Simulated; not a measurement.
## V_Cl in AgCl (Fm-3m), charge 0

Aim: the structure, spin and electronic states of V_Cl in AgCl (Fm-3m) with charge 0. The model is a cell of 54 host atoms with 1 Cl taken out.

Main program and level: unnamed code; plane-wave PAW DFT, r2SCAN; relaxation and single points of a defect supercell.

## 1. The starting structure

The cell holds 53 atoms: 27 Ag and 26 Cl. Cell: a = 11.763 Å, b = 11.763 Å, c = 11.763 Å, α = 60.0°, β = 60.0°, γ = 60.0°. It derives from AgCl (space group Fm-3m). Nearest the centre at fractional (0.500, 0.500, 0.500): Ag46 at 2.77 Å, Ag50 at 2.77 Å, Ag34 at 2.77 Å, Ag28 at 2.77 Å, Ag44 at 2.77 Å, Ag32 at 2.77 Å, Cl10 at 3.92 Å, Cl22 at 3.92 Å.

Structure file:

```xyz
53
Lattice="0.0000 8.3180 8.3180 8.3180 0.0000 8.3180 8.3180 8.3180 0.0000" Properties=species:S:1:pos:R:3 pbc="T T T"
Ag    0.0000    0.0000    0.0000
Cl    2.7727    2.7727    2.7727
Ag    2.7727    2.7727    0.0000
Cl    5.5453    5.5453    2.7727
Ag    5.5453    5.5453    0.0000
Cl    8.3180    8.3180    2.7727
Ag    2.7727    0.0000    2.7727
Cl    5.5453    2.7727    5.5453
Ag    5.5453    2.7727    2.7727
Cl    8.3180    5.5453    5.5453
Ag    8.3180    5.5453    2.7727
Cl   11.0907    8.3180    5.5453
Ag    5.5453    0.0000    5.5453
Cl    8.3180    2.7727    8.3180
Ag    8.3180    2.7727    5.5453
Cl   11.0907    5.5453    8.3180
Ag   11.0907    5.5453    5.5453
Cl   13.8633    8.3180    8.3180
Ag    0.0000    2.7727    2.7727
Cl    2.7727    5.5453    5.5453
Ag    2.7727    5.5453    2.7727
Cl    5.5453    8.3180    5.5453
Ag    5.5453    8.3180    2.7727
Cl    8.3180   11.0907    5.5453
Ag    2.7727    2.7727    5.5453
Cl    5.5453    5.5453    8.3180
Ag    5.5453    5.5453    5.5453
Ag    8.3180    8.3180    5.5453
Cl   11.0907   11.0907    8.3180
Ag    5.5453    2.7727    8.3180
Cl    8.3180    5.5453   11.0907
Ag    8.3180    5.5453    8.3180
Cl   11.0907    8.3180   11.0907
Ag   11.0907    8.3180    8.3180
Cl   13.8633   11.0907   11.0907
Ag    0.0000    5.5453    5.5453
Cl    2.7727    8.3180    8.3180
Ag    2.7727    8.3180    5.5453
Cl    5.5453   11.0907    8.3180
Ag    5.5453   11.0907    5.5453
Cl    8.3180   13.8633    8.3180
Ag    2.7727    5.5453    8.3180
Cl    5.5453    8.3180   11.0907
Ag    5.5453    8.3180    8.3180
Cl    8.3180   11.0907   11.0907
Ag    8.3180   11.0907    8.3180
Cl   11.0907   13.8633   11.0907
Ag    5.5453    5.5453   11.0907
Cl    8.3180    8.3180   13.8633
Ag    8.3180    8.3180   11.0907
Cl   11.0907   11.0907   13.8633
Ag   11.0907   11.0907   11.0907
Cl   13.8633   13.8633   13.8633
```

The host's dielectric constants go in as inputs: 5.33 for the electrons alone, 16.41 with the ions, computed on the host (DFPT, PBEsol, on the r2SCAN cell), and a cell off the functional's own equilibrium shifts the ionic part.

The cell's shortest repeat is 11.8 Å.

The run is spin-polarised, with the moment locked to 1 μB.

## 2. Geometry, r2SCAN

Random displacements of about 0.05 Å break the site symmetry at the start, so that the relaxation can reach a distorted minimum if there is one. Forces are taken at one point at (¼, ¼, ¼). The electron count is odd, so at least one spin is unpaired; this run locks the moment at 1 μB.

File q0_M1.relax/input.yaml:

```yaml
crystal:
  lattice:
    - [0.0, 2.772663, 2.772663]
    - [2.772663, 0.0, 2.772663]
    - [2.772663, 2.772663, 0.0]
  atoms:
    - { symbol: Ag, position: [0.0, 0.0, 0.0] }
    - { symbol: Cl, position: [0.5, 0.5, 0.5] }
  supercell: [3, 3, 3]
  defects: [{ vacancy: 27 }]
basis:
  ecutwfc: 500
  xc_grid: 2
hamiltonian:
  xc: r2scan
  pseudopotentials: { kind: paw, paw: { folder: soft_1 } }
kpoints:
  mp_grid: { grid: [1, 1, 1], shift: [0.25, 0.25, 0.25] }
magnetization:
  spin_polarized: true
  initial_magnetization: 1
  spin_locking: { lock_magnetization: hard }
scf:
  occupations: { method: fixed }
  max_iter: 60
output:
  forces: true
  charged_corrections: { epsilon: 5.33, static_epsilon: 16.41 }
relax:
  f_tol: 0.02
  max_steps: 80
  random_displacement: { amplitude: 0.05, seed: 5566 }
checkpoint:
  write: "../q0_M1.relax.run"
  compress: false
  write_wavefunctions: true
  write_every: 100000
```

The run is started by

```console
$ dft run input.yaml --threads 4 --pin off --max-ram 15073MiB --backend cpu --events-out ev --progress --plain --runs-dir out
```

Numbers of over 12 decimals in the logs are rounded to 6 here.

The program printed:

```text
[... repeated set-up lines and file paths are left out, and long positions are rounded to six places ...]
Warning: This run holds its total moment fixed (magnetization.spin_locking.lock_magnetization: hard) and mixes its density by anderson or broyden (scf.mixing.algorithm, typed or taken by auto). [...]
Engine: dft, aarch64-unknown-linux-gnu
Pseudopotentials: kind: paw
Pseudopotential: Ag, paw, valence charge 19, recommended cutoff 500 eV (meta_gga), soft_1/Ag.paw
Pseudopotential: Cl, paw, valence charge 7, recommended cutoff 500 eV (meta_gga), soft_1/Cl.paw
Functional definition: r2SCAN
  parameter k0 = 0.174
  parameter k1 = 0.065
  parameter a1 = 4.9479
  exchange = r2scan_x(k0 = k0, k1 = k1, a1 = a1)
  correlation = r2scan_c
Crystal: 53 atoms, lattice volume = 1151.026 Å³
Basis set: ecut = 500 eV, 29123 PW (Γ), exchange–correlation on 180×180×180 points (8 copies of the dense FFT grid, shifted against one another)
Bands: 418, of which v1, the nominal top of the filled ones, is band 348 counted from 1 (347 counted from 0)
Symmetry: 1 space group operations
k-points: 1
Non-local potential: Ag, projectors of the file, l = 0: 3, l = 1: 2, l = 2: 2, l = 3: 1
Non-local potential: Cl, projectors of the file, l = 0: 2, l = 1: 2, l = 2: 1
PAW form: soft (Blöchl's): semilocal exchange-correlation on the pseudo side does not see the compensation charge
PAW frozen core: Ag, regenerated for the run's functional (the file was generated under x = pbe(κ = 0.804, μ = 0.219515), c = pbe(β = 0.066725))
PAW frozen core: Cl, regenerated for the run's functional (the file was generated under x = pbe(κ = 0.804, μ = 0.219515), c = pbe(β = 0.066725))
PAW one-centre angular grid: Ag, 590 points (default); XC on 160 Gauss nodes
PAW one-centre angular grid: Cl, 302 points (default); XC on 160 Gauss nodes
Initial density: superposition of atomic densities (chi_scale 0.1, normalization cell, long waves kept (reshape's long-wave potential 0.23 eV rms))
Starting moments: Σ|m| = 1 μB on 53 of 53 sites
Initial wavefunctions: pseudopotential atomic-orbital guess
Functional: x = r2scan, c = r2scan; τ floored in thin density (d = 2e-4 eV/Å³)
SCF iter   1: F=—  HF=-233527.111831 eV  |F-HF|=—  |Δ(HF+E_count)|=         —  Δρ=3.11e-2 (↑3.00e-2 ↓3.11e-2)  dr2=5.36e1  dr2_τ=1.72e-1  dr2_m=1.10e-2  M=1.000 μB ∫|m|=1.001 μB  β_m=1.20  ethr=3.10e-3  ⟨swp⟩=5.0  Hψ=2238  notcnv=0  defer=132
preconditioner: auto → Resta (q_TF=auto, 2.508 Å⁻¹)  ε∞=5.6  [insulator: Δε(μ)=1.393 eV  Ē_g=11.158 eV  n_scr=330 (ndim 8)  ℏωp=24.0 eV  f_vac=0.023  ε∞_Penn≈5.6]
spin=Collinear: Resta preconditioning applied to the charge; magnetization (m = ρ↑ − ρ↓) channel mixes plain (no charge-response kernel on spin).
SCF iter   2: F=—  HF=-233514.843342 eV  |F-HF|=—  |Δ(HF+E_count)|=    1.23e1  Δρ=1.61e-2 (↑1.61e-2 ↓1.61e-2)  dr2=1.69e1  dr2_τ=1.35e-1  dr2_m=2.58e-4  M=1.000 μB ∫|m|=1.048 μB  β_m=1.20  ethr=3.10e-3  ⟨swp⟩=2.5  Hψ=1219  notcnv=0  defer=137  κ⁻¹=1.0e0(r=1)
SCF iter   3: F=—  HF=-233510.106557 eV  |F-HF|=—  |Δ(HF+E_count)|=    4.74e0  Δρ=6.07e-3 (↑6.07e-3 ↓5.99e-3)  dr2=8.43e-1  dr2_τ=9.71e-3  dr2_m=6.99e-4  M=1.000 μB ∫|m|=1.087 μB  β_m=1.20  ethr=2.43e-3  ⟨swp⟩=3.0  Hψ=1194  notcnv=0  defer=137  κ⁻¹=1.6e-2(r=2)
SCF iter   4: F=—  HF=-233510.160549 eV  |F-HF|=—  |Δ(HF+E_count)|=   5.40e-2  Δρ=3.38e-3 (↑3.29e-3 ↓3.38e-3)  dr2=2.98e-1  dr2_τ=2.20e-3  dr2_m=3.43e-4  M=1.000 μB ∫|m|=1.060 μB  β_m=1.20  ethr=1.21e-4  ⟨swp⟩=2.5  Hψ=1313  notcnv=0  defer=137  κ⁻¹=4.1e-3(r=3)
SCF iter   5: F=—  HF=-233510.188984 eV  |F-HF|=—  |Δ(HF+E_count)|=   2.84e-2  Δρ=7.49e-4 (↑7.40e-4 ↓7.49e-4)  dr2=3.12e-2  dr2_τ=1.79e-4  dr2_m=2.30e-4  M=1.000 μB ∫|m|=1.072 μB  β_m=1.20  ethr=4.29e-5  ⟨swp⟩=3.0  Hψ=1386  notcnv=0  defer=137  κ⁻¹=2.2e-4(r=4)
SCF iter   6: F=—  HF=-233510.188542 eV  |F-HF|=—  |Δ(HF+E_count)|=   4.42e-4  Δρ=3.93e-4 (↑3.93e-4 ↓3.84e-4)  dr2=7.82e-3  dr2_τ=9.09e-5  dr2_m=1.69e-4  M=1.000 μB ∫|m|=1.077 μB  β_m=1.20  ethr=4.48e-6  ⟨swp⟩=2.0  Hψ=952  notcnv=0  defer=137  κ⁻¹=1.4e-4(r=5)
SCF iter   7: F=—  HF=-233510.191067 eV  |F-HF|=—  |Δ(HF+E_count)|=   2.53e-3  Δρ=2.32e-4 (↑2.21e-4 ↓2.32e-4)  dr2=1.22e-3  dr2_τ=3.40e-5  dr2_m=1.22e-5  M=1.000 μB ∫|m|=1.074 μB  β_m=1.20  ethr=1.12e-6  ⟨swp⟩=2.0  Hψ=1276  notcnv=0  defer=137  κ⁻¹=1.8e-5(r=6)
SCF iter   8: F=—  HF=-233510.191701 eV  |F-HF|=—  |Δ(HF+E_count)|=   6.34e-4  Δρ=1.30e-4 (↑1.30e-4 ↓1.20e-4)  dr2=4.25e-4  dr2_τ=1.06e-5  dr2_m=3.47e-6  M=1.000 μB ∫|m|=1.071 μB  β_m=1.20  ethr=1.76e-7  ⟨swp⟩=2.0  Hψ=1186  notcnv=0  defer=137  κ⁻¹=4.6e-6(r=7)
SCF iter   9: F=—  HF=-233510.192002 eV  |F-HF|=—  |Δ(HF+E_count)|=   3.00e-4  Δρ=3.23e-5 (↑3.23e-5 ↓2.69e-5)  dr2=2.50e-5  dr2_τ=8.72e-7  dr2_m=2.85e-6  M=1.000 μB ∫|m|=1.072 μB  β_m=1.20  ethr=6.12e-8  ⟨swp⟩=2.0  Hψ=1138  notcnv=0  defer=137  κ⁻¹=1.0e-6(r=8)
SCF iter  10: F=—  HF=-233510.192009 eV  |F-HF|=—  |Δ(HF+E_count)|=   7.15e-6  Δρ=1.60e-5 (↑1.60e-5 ↓1.55e-5)  dr2=7.34e-6  dr2_τ=2.94e-7  dr2_m=1.40e-7  M=1.000 μB ∫|m|=1.072 μB  β_m=1.20  ethr=1.44e-9  ⟨swp⟩=4.0  Hψ=2151  notcnv=0  κ⁻¹=2.6e-7(r=8)
SCF iter  11: F=-233510.192007 eV  HF=-233510.192007 eV  |F-HF|=5.05e-8  |Δ(HF+E_count)|=   1.48e-6  Δρ=1.07e-5 (↑1.05e-5 ↓1.07e-5)  dr2=3.73e-6  dr2_τ=1.29e-7  dr2_m=3.16e-8  M=1.000 μB ∫|m|=1.072 μB  ethr=1.06e-9  ⟨swp⟩=3.0  Hψ=1966  notcnv=0
SCF 1 converged in 11 iterations: F = -233510.192007 eV  dr2 = 3.73e-6
  greatest PAW one-centre occupation: 1.002 electrons in one spin orbital (limit 2), on the Ag atom at site 49 (counted from 0), in its partial waves of l = 0
relax step   1: F+E_penalty+E_count = -233510.19200722 eV  Δ(F+E_penalty+E_count) = +0.000e0 eV  max|allowed force component| = 2.443e-1 eV/Å  Δτ_max = 0.0000 Å  (11 SCF iters, dr2 threshold 1.00e-5 eV, accepted)
[... the SCF cycles and remarks between the steps are left out from here to the last step ...]
relax step   2: F+E_penalty+E_count = -233510.41066738 eV  Δ(F+E_penalty+E_count) = -2.187e-1 eV  max|allowed force component| = 1.666e-1 eV/Å  Δτ_max = 0.1044 Å  (10 SCF iters, dr2 threshold 3.73e-6 eV, accepted)
relax step   3: F+E_penalty+E_count = -233510.52510265 eV  Δ(F+E_penalty+E_count) = -1.144e-1 eV  max|allowed force component| = 1.858e-1 eV/Å  Δτ_max = 0.1242 Å  (10 SCF iters, dr2 threshold 1.73e-6 eV, accepted)
relax step   4: F+E_penalty+E_count = -233510.78555003 eV  Δ(F+E_penalty+E_count) = -2.604e-1 eV  max|allowed force component| = 3.376e-1 eV/Å  Δτ_max = 0.1953 Å  (9 SCF iters, dr2 threshold 1.60e-5 eV, accepted)
relax step   5: F+E_penalty+E_count = -233511.11199650 eV  Δ(F+E_penalty+E_count) = -3.264e-1 eV  max|allowed force component| = 3.414e-1 eV/Å  Δτ_max = 0.1948 Å  (8 SCF iters, dr2 threshold 1.00e-4 eV, accepted)
relax step   6: F+E_penalty+E_count = -233511.29183096 eV  Δ(F+E_penalty+E_count) = -1.798e-1 eV  max|allowed force component| = 2.931e-1 eV/Å  Δτ_max = 0.1950 Å  (10 SCF iters, dr2 threshold 1.00e-4 eV, accepted)
relax step   7: F+E_penalty+E_count = -233511.35790307 eV  Δ(F+E_penalty+E_count) = -6.607e-2 eV  max|allowed force component| = 1.187e-2 eV/Å  Δτ_max = 0.0857 Å  (7 SCF iters, dr2 threshold 6.33e-5 eV, accepted)
iter 1 solved again at ethr=2.07e-9 eV; its pass at ethr=3.10e-3 eV (dr2=1.44e-5 eV) is discarded
SCF iter   1: F=—  HF=-233511.357903 eV  |F-HF|=—  |Δ(HF+E_count)|=         —  Δρ=1.74e-5 (↑1.74e-5 ↓1.68e-5)  dr2=1.43e-5  dr2_τ=1.22e-7  dr2_m=7.27e-8  M=1.000 μB ∫|m|=1.103 μB  β_m=1.20  ethr=2.07e-9  ⟨swp⟩=1.0  Hψ=2180  notcnv=0  defer=137
SCF iter   2: F=—  HF=-233511.357905 eV  |F-HF|=—  |Δ(HF+E_count)|=   1.53e-6  Δρ=1.26e-5 (↑1.25e-5 ↓1.26e-5)  dr2=9.02e-6  dr2_τ=6.77e-8  dr2_m=2.94e-9  M=1.000 μB ∫|m|=1.103 μB  β_m=1.20  ethr=2.06e-9  ⟨swp⟩=1.5  Hψ=705  notcnv=0  defer=137  κ⁻¹=1.0e0(r=1)
SCF iter   3: F=—  HF=-233511.357907 eV  |F-HF|=—  |Δ(HF+E_count)|=   2.30e-6  Δρ=5.34e-6 (↑4.87e-6 ↓5.34e-6)  dr2=1.89e-6  dr2_τ=1.02e-8  dr2_m=1.96e-8  M=1.000 μB ∫|m|=1.103 μB  β_m=1.20  ethr=1.30e-9  ⟨swp⟩=2.0  Hψ=1399  notcnv=0  defer=137  κ⁻¹=3.5e-2(r=2)
SCF iter   4: F=—  HF=-233511.357907 eV  |F-HF|=—  |Δ(HF+E_count)|=   1.17e-7  Δρ=2.92e-6 (↑2.92e-6 ↓2.63e-6)  dr2=4.95e-7  dr2_τ=2.67e-9  dr2_m=8.61e-9  M=1.000 μB ∫|m|=1.103 μB  β_m=1.20  ethr=2.72e-10  ⟨swp⟩=2.0  Hψ=1089  notcnv=0  defer=137  κ⁻¹=3.3e-2(r=3)
SCF iter   5: F=-233511.357907 eV  HF=-233511.357907 eV  |F-HF|=3.30e-8  |Δ(HF+E_count)|=   1.43e-8  Δρ=1.57e-6 (↑1.57e-6 ↓1.57e-6)  dr2=7.60e-8  dr2_τ=1.42e-9  dr2_m=7.41e-11  M=1.000 μB ∫|m|=1.103 μB  ethr=1.44e-11  ⟨swp⟩=2.0  Hψ=2667  notcnv=0
SCF 8 converged in 5 iterations: F = -233511.357907 eV  dr2 = 7.60e-8
relax step   8: F+E_penalty+E_count = -233511.35790715 eV  Δ(F+E_penalty+E_count) = -4.077e-6 eV  max|allowed force component| = 1.190e-2 eV/Å  Δτ_max = 0.0000 Å  (5 SCF iters, accepted)
NSCF: frozen V_eff on 1 k-points
the band table was solved once a step of the walk had ended and its energy, with any forces and stress, was formed, with the checks that follow a solve (3316 applications of the Hamiltonian). They found nothing against the state; [...]
iter 1 solved again at ethr=1.09e-11 eV; its pass at ethr=3.10e-3 eV (dr2=7.59e-8 eV) is discarded
SCF iter   1: F=—  HF=-233511.357907 eV  |F-HF|=—  |Δ(HF+E_count)|=         —  Δρ=1.57e-6 (↑1.57e-6 ↓1.57e-6)  dr2=7.60e-8  dr2_τ=1.42e-9  dr2_m=7.41e-11  M=1.000 μB ∫|m|=1.103 μB  β_m=1.20  ethr=1.09e-11  ⟨swp⟩=1.0  Hψ=2322  notcnv=0
SCF iter   2: F=-233511.357907 eV  HF=-233511.357907 eV  |F-HF|=1.75e-8  |Δ(HF+E_count)|=   2.52e-8  Δρ=1.16e-6 (↑1.16e-6 ↓1.16e-6)  dr2=4.60e-8  dr2_τ=7.21e-10  dr2_m=4.41e-12  M=1.000 μB ∫|m|=1.103 μB  ethr=1.09e-11  ⟨swp⟩=2.0  Hψ=1539  notcnv=0
SCF 9 converged in 2 iterations: F = -233511.357907 eV  dr2 = 4.60e-8
NSCF: frozen V_eff on 1 k-points
the band table was solved once a step of the walk had ended and its energy, with any forces and stress, was formed, with the checks that follow a solve (2307 applications of the Hamiltonian). They found nothing against the state; [...]
SCF converged after 2 iterations
Stability not checked: this state was not tested for a lower state beside it, because the mixer in use, unlike msr1, does not test its closes by its own steps (another_mixer; see scf.mixing.algorithm and scf.lower_state_search)
Magnetization: 1.0000 μB (348.0000 up, 347.0000 down)
Absolute magnetization: 1.1461 μB (∫|ρ↑−ρ↓|, with the PAW one-centre terms)
Spin contamination: 0.0020 ħ² per cell (⟨S²⟩ above its minimum at these occupations)
Per-site moments (μB) at R_I (Å): [(-1.4681602129712507e-5, 1.148125), (0.00311622, 1.139193), (0.00860096, 1.139145), [... 50 left out ...]
Free energy (F): -233511.357907 eV
Harris-Foulkes:  -233511.357907 eV  (|F-HF|=1.75e-8)
Internal energy: -233511.357907 eV  (E = F + TS)
E sigma→0 (E₀):  -233511.357907 eV
Fermi energy:    7.457410 (↑ 7.457410, ↓ 7.427944) eV
--- Per-component energies (eV) ---
  E_band       = -10549.754373
  E_kinetic    = 16650.100946
  E_local      = -86416.538479  (includes V_loc(G=0)·N_el)
  E_nonlocal   = 1772.027090
  E_hartree    = 40164.059710
  E_xc         = -6721.379535
  E_vxc        = -9241.510351  (∫ρ·V_xc dr)
  E_paw        = -124825.552644  (= ΣΔE_a)
  E_vpaw       = -14240.873900  (= ΣTr[D̂ρ^β])
  E_aug_tail   = 0.004750  (compensation charges beyond the density's cutoff)
  E_vtau       = 598.926093  (kinetic-family band-sum trace: ∫τ·v_τ [+ j·A + Jᵃ·Aᵃ] dr)
  E_ewald      = -74116.781913
  E_core_change = -17.297833  (= ΣΔE_core)
  E_smearing   = -0.000000  (= −TS)
  E_closure    = -0.000000  (closes the sum)
  Σ components = -233511.357907   (vs F -233511.357907, Δ=0.00e0)
--- Forces (eV/Å), atoms counted from 1 ---
  atom   1  Ag     0.00439345     0.00177973    -0.00153724
  atom   2  Cl     0.00208146    -0.00123772     0.00037697
  [... 7 atoms left out ...]
  atom  10  Cl    -0.00147307     0.00459556    -0.00187843
  [... 1 atom left out ...]
  atom  12  Cl    -0.00384811    -0.00188497     0.00225732
  [... 3 atoms left out ...]
  atom  16  Cl    -0.00586268     0.01188375     0.00368118
  [... 5 atoms left out ...]
  atom  22  Cl     0.00947859    -0.00340959    -0.00173335
  [... 5 atoms left out ...]
  atom  28  Ag     0.00185718     0.00621499    -0.00289124
  [... 3 atoms left out ...]
  atom  32  Ag     0.00461831    -0.00604655     0.01136430
  [... 1 atom left out ...]
  atom  34  Ag     0.00613043    -0.00427066    -0.00674781
  [... 9 atoms left out ...]
  atom  44  Ag    -0.00612625     0.00138611     0.00702684
  [... 1 atom left out ...]
  atom  46  Ag    -0.00264082     0.00509364    -0.00821914
  [... 3 atoms left out ...]
  atom  50  Ag    -0.00568046    -0.00639725     0.00566952
  [... 3 atoms left out ...]
  max |Σ_I F_I| component: 1.42e-2 eV/Å
--- Band table (eV) ---
  k-point 0 ↑: bands = ["-85.4363", "-85.4332", "-85.4281", "-85.4269", [... 410 left out ...] "16.2031", "16.2447", "16.2488", "16.2817"]
  k-point 0 ↓: bands = ["-85.4197", "-85.4163", "-85.4101", "-85.4087", [... 410 left out ...] "16.2095", "16.2535", "16.2575", "16.2942"]
--- Relaxed structure (8 steps of the walk, 8 accepted, 0 SCFs on fresh bases) ---
  F+E_penalty+E_count = -233511.35790715 eV   max|allowed force component| = 1.190e-2 eV/Å
  atoms:
    - { symbol: Ag, position: [0.001053, 0.000572, -0.001752] }
    - { symbol: Cl, position: [0.166757, 0.166271, 0.167039] }
    [... 7 atoms left out ...]
    - { symbol: Cl, position: [0.172737, 0.500229, 0.499406] }
    [... 1 atom left out ...]
    - { symbol: Cl, position: [0.172925, 0.498675, 0.827357] }
    [... 3 atoms left out ...]
    - { symbol: Cl, position: [0.173349, 0.827291, 0.498921] }
    [... 5 atoms left out ...]
    - { symbol: Cl, position: [0.500546, 0.173537, 0.499675] }
    [... 5 atoms left out ...]
    - { symbol: Ag, position: [0.376559, 0.376404, 0.624011] }
    [... 3 atoms left out ...]
    - { symbol: Ag, position: [0.375793, 0.624800, 0.374917] }
    [... 1 atom left out ...]
    - { symbol: Ag, position: [0.374755, 0.625935, 0.624811] }
    [... 9 atoms left out ...]
    - { symbol: Ag, position: [0.626331, 0.374599, 0.374305] }
    [... 1 atom left out ...]
    - { symbol: Ag, position: [0.625554, 0.374601, 0.624343] }
    [... 3 atoms left out ...]
    - { symbol: Ag, position: [0.623834, 0.623783, 0.375807] }
    [... 3 atoms left out ...]
```

The job ended after 11 min (4 threads of Arm Neoverse V2, shared host; peak memory 6.9 GiB).

Relaxation path:

| step | energy less that of the first step (eV) | largest force component (eV/Å) |
| --- | --- | --- |
| 1 | 0.0000 | 0.2443 |
| 2 | -0.2187 | 0.1666 |
| 3 | -0.3331 | 0.1858 |
| 4 | -0.5935 | 0.3376 |
| 5 | -0.9200 | 0.3414 |
| 6 | -1.0998 | 0.2931 |
| 7 | -1.1659 | 0.0119 |
| 8 | -1.1659 | 0.0119 |

The atoms that moved most (Å, from the sites as typed, ahead of the random displacement, the mean shift of all atoms taken out):

| atom | dx | dy | dz | length |
| --- | --- | --- | --- | --- |
| Ag50 | 0.000 | -0.002 | -0.721 | 0.721 |
| Ag28 | 0.007 | 0.006 | 0.710 | 0.710 |
| Ag32 | 0.002 | 0.700 | -0.003 | 0.700 |
| Ag46 | -0.005 | -0.693 | -0.007 | 0.693 |
| Ag44 | 0.688 | 0.006 | 0.000 | 0.688 |
| Ag34 | -0.683 | -0.003 | -0.002 | 0.683 |
| Cl29 | -0.061 | -0.056 | -0.001 | 0.083 |
| Cl22 | 0.058 | 0.003 | 0.054 | 0.079 |

The largest force component ends at 0.0119 eV/Å, within the tolerance of 0.02 eV/Å. The energy fell by 1.17 eV, counted from the randomly displaced start.

The atoms nearest to the centre after the run:

| atom | distance (Å) |
| --- | --- |
| Ag28 | 2.055 |
| Ag50 | 2.060 |
| Ag32 | 2.074 |
| Ag46 | 2.079 |
| Ag34 | 2.086 |
| Ag44 | 2.089 |
| Cl29 | 3.835 |
| Cl22 | 3.839 |
| Cl16 | 3.846 |
| Cl12 | 3.849 |
| Cl10 | 3.852 |
| Cl26 | 3.853 |
| Cl45 | 3.857 |
| Cl39 | 3.859 |
| Cl43 | 3.861 |
| Cl33 | 3.862 |

(Continued in part 2 of 2.)

[Logs are printed without paths, hosts, clocks, repeated set-up lines and the standing remarks that a program may print on its own settings, such as how far it seeks lower states.]

[Hosts, paths, dates, database ids (printed as entryN), source tags and the programs' standing remarks are cut or masked in the printed files.]

[A defect's name tells the site on which it was built; relaxed atoms can leave that site.]

[For some hosts the program warned that the k-mesh of the response run may be too coarse for force constants and the static dielectric constant; such warnings are not shown here.]
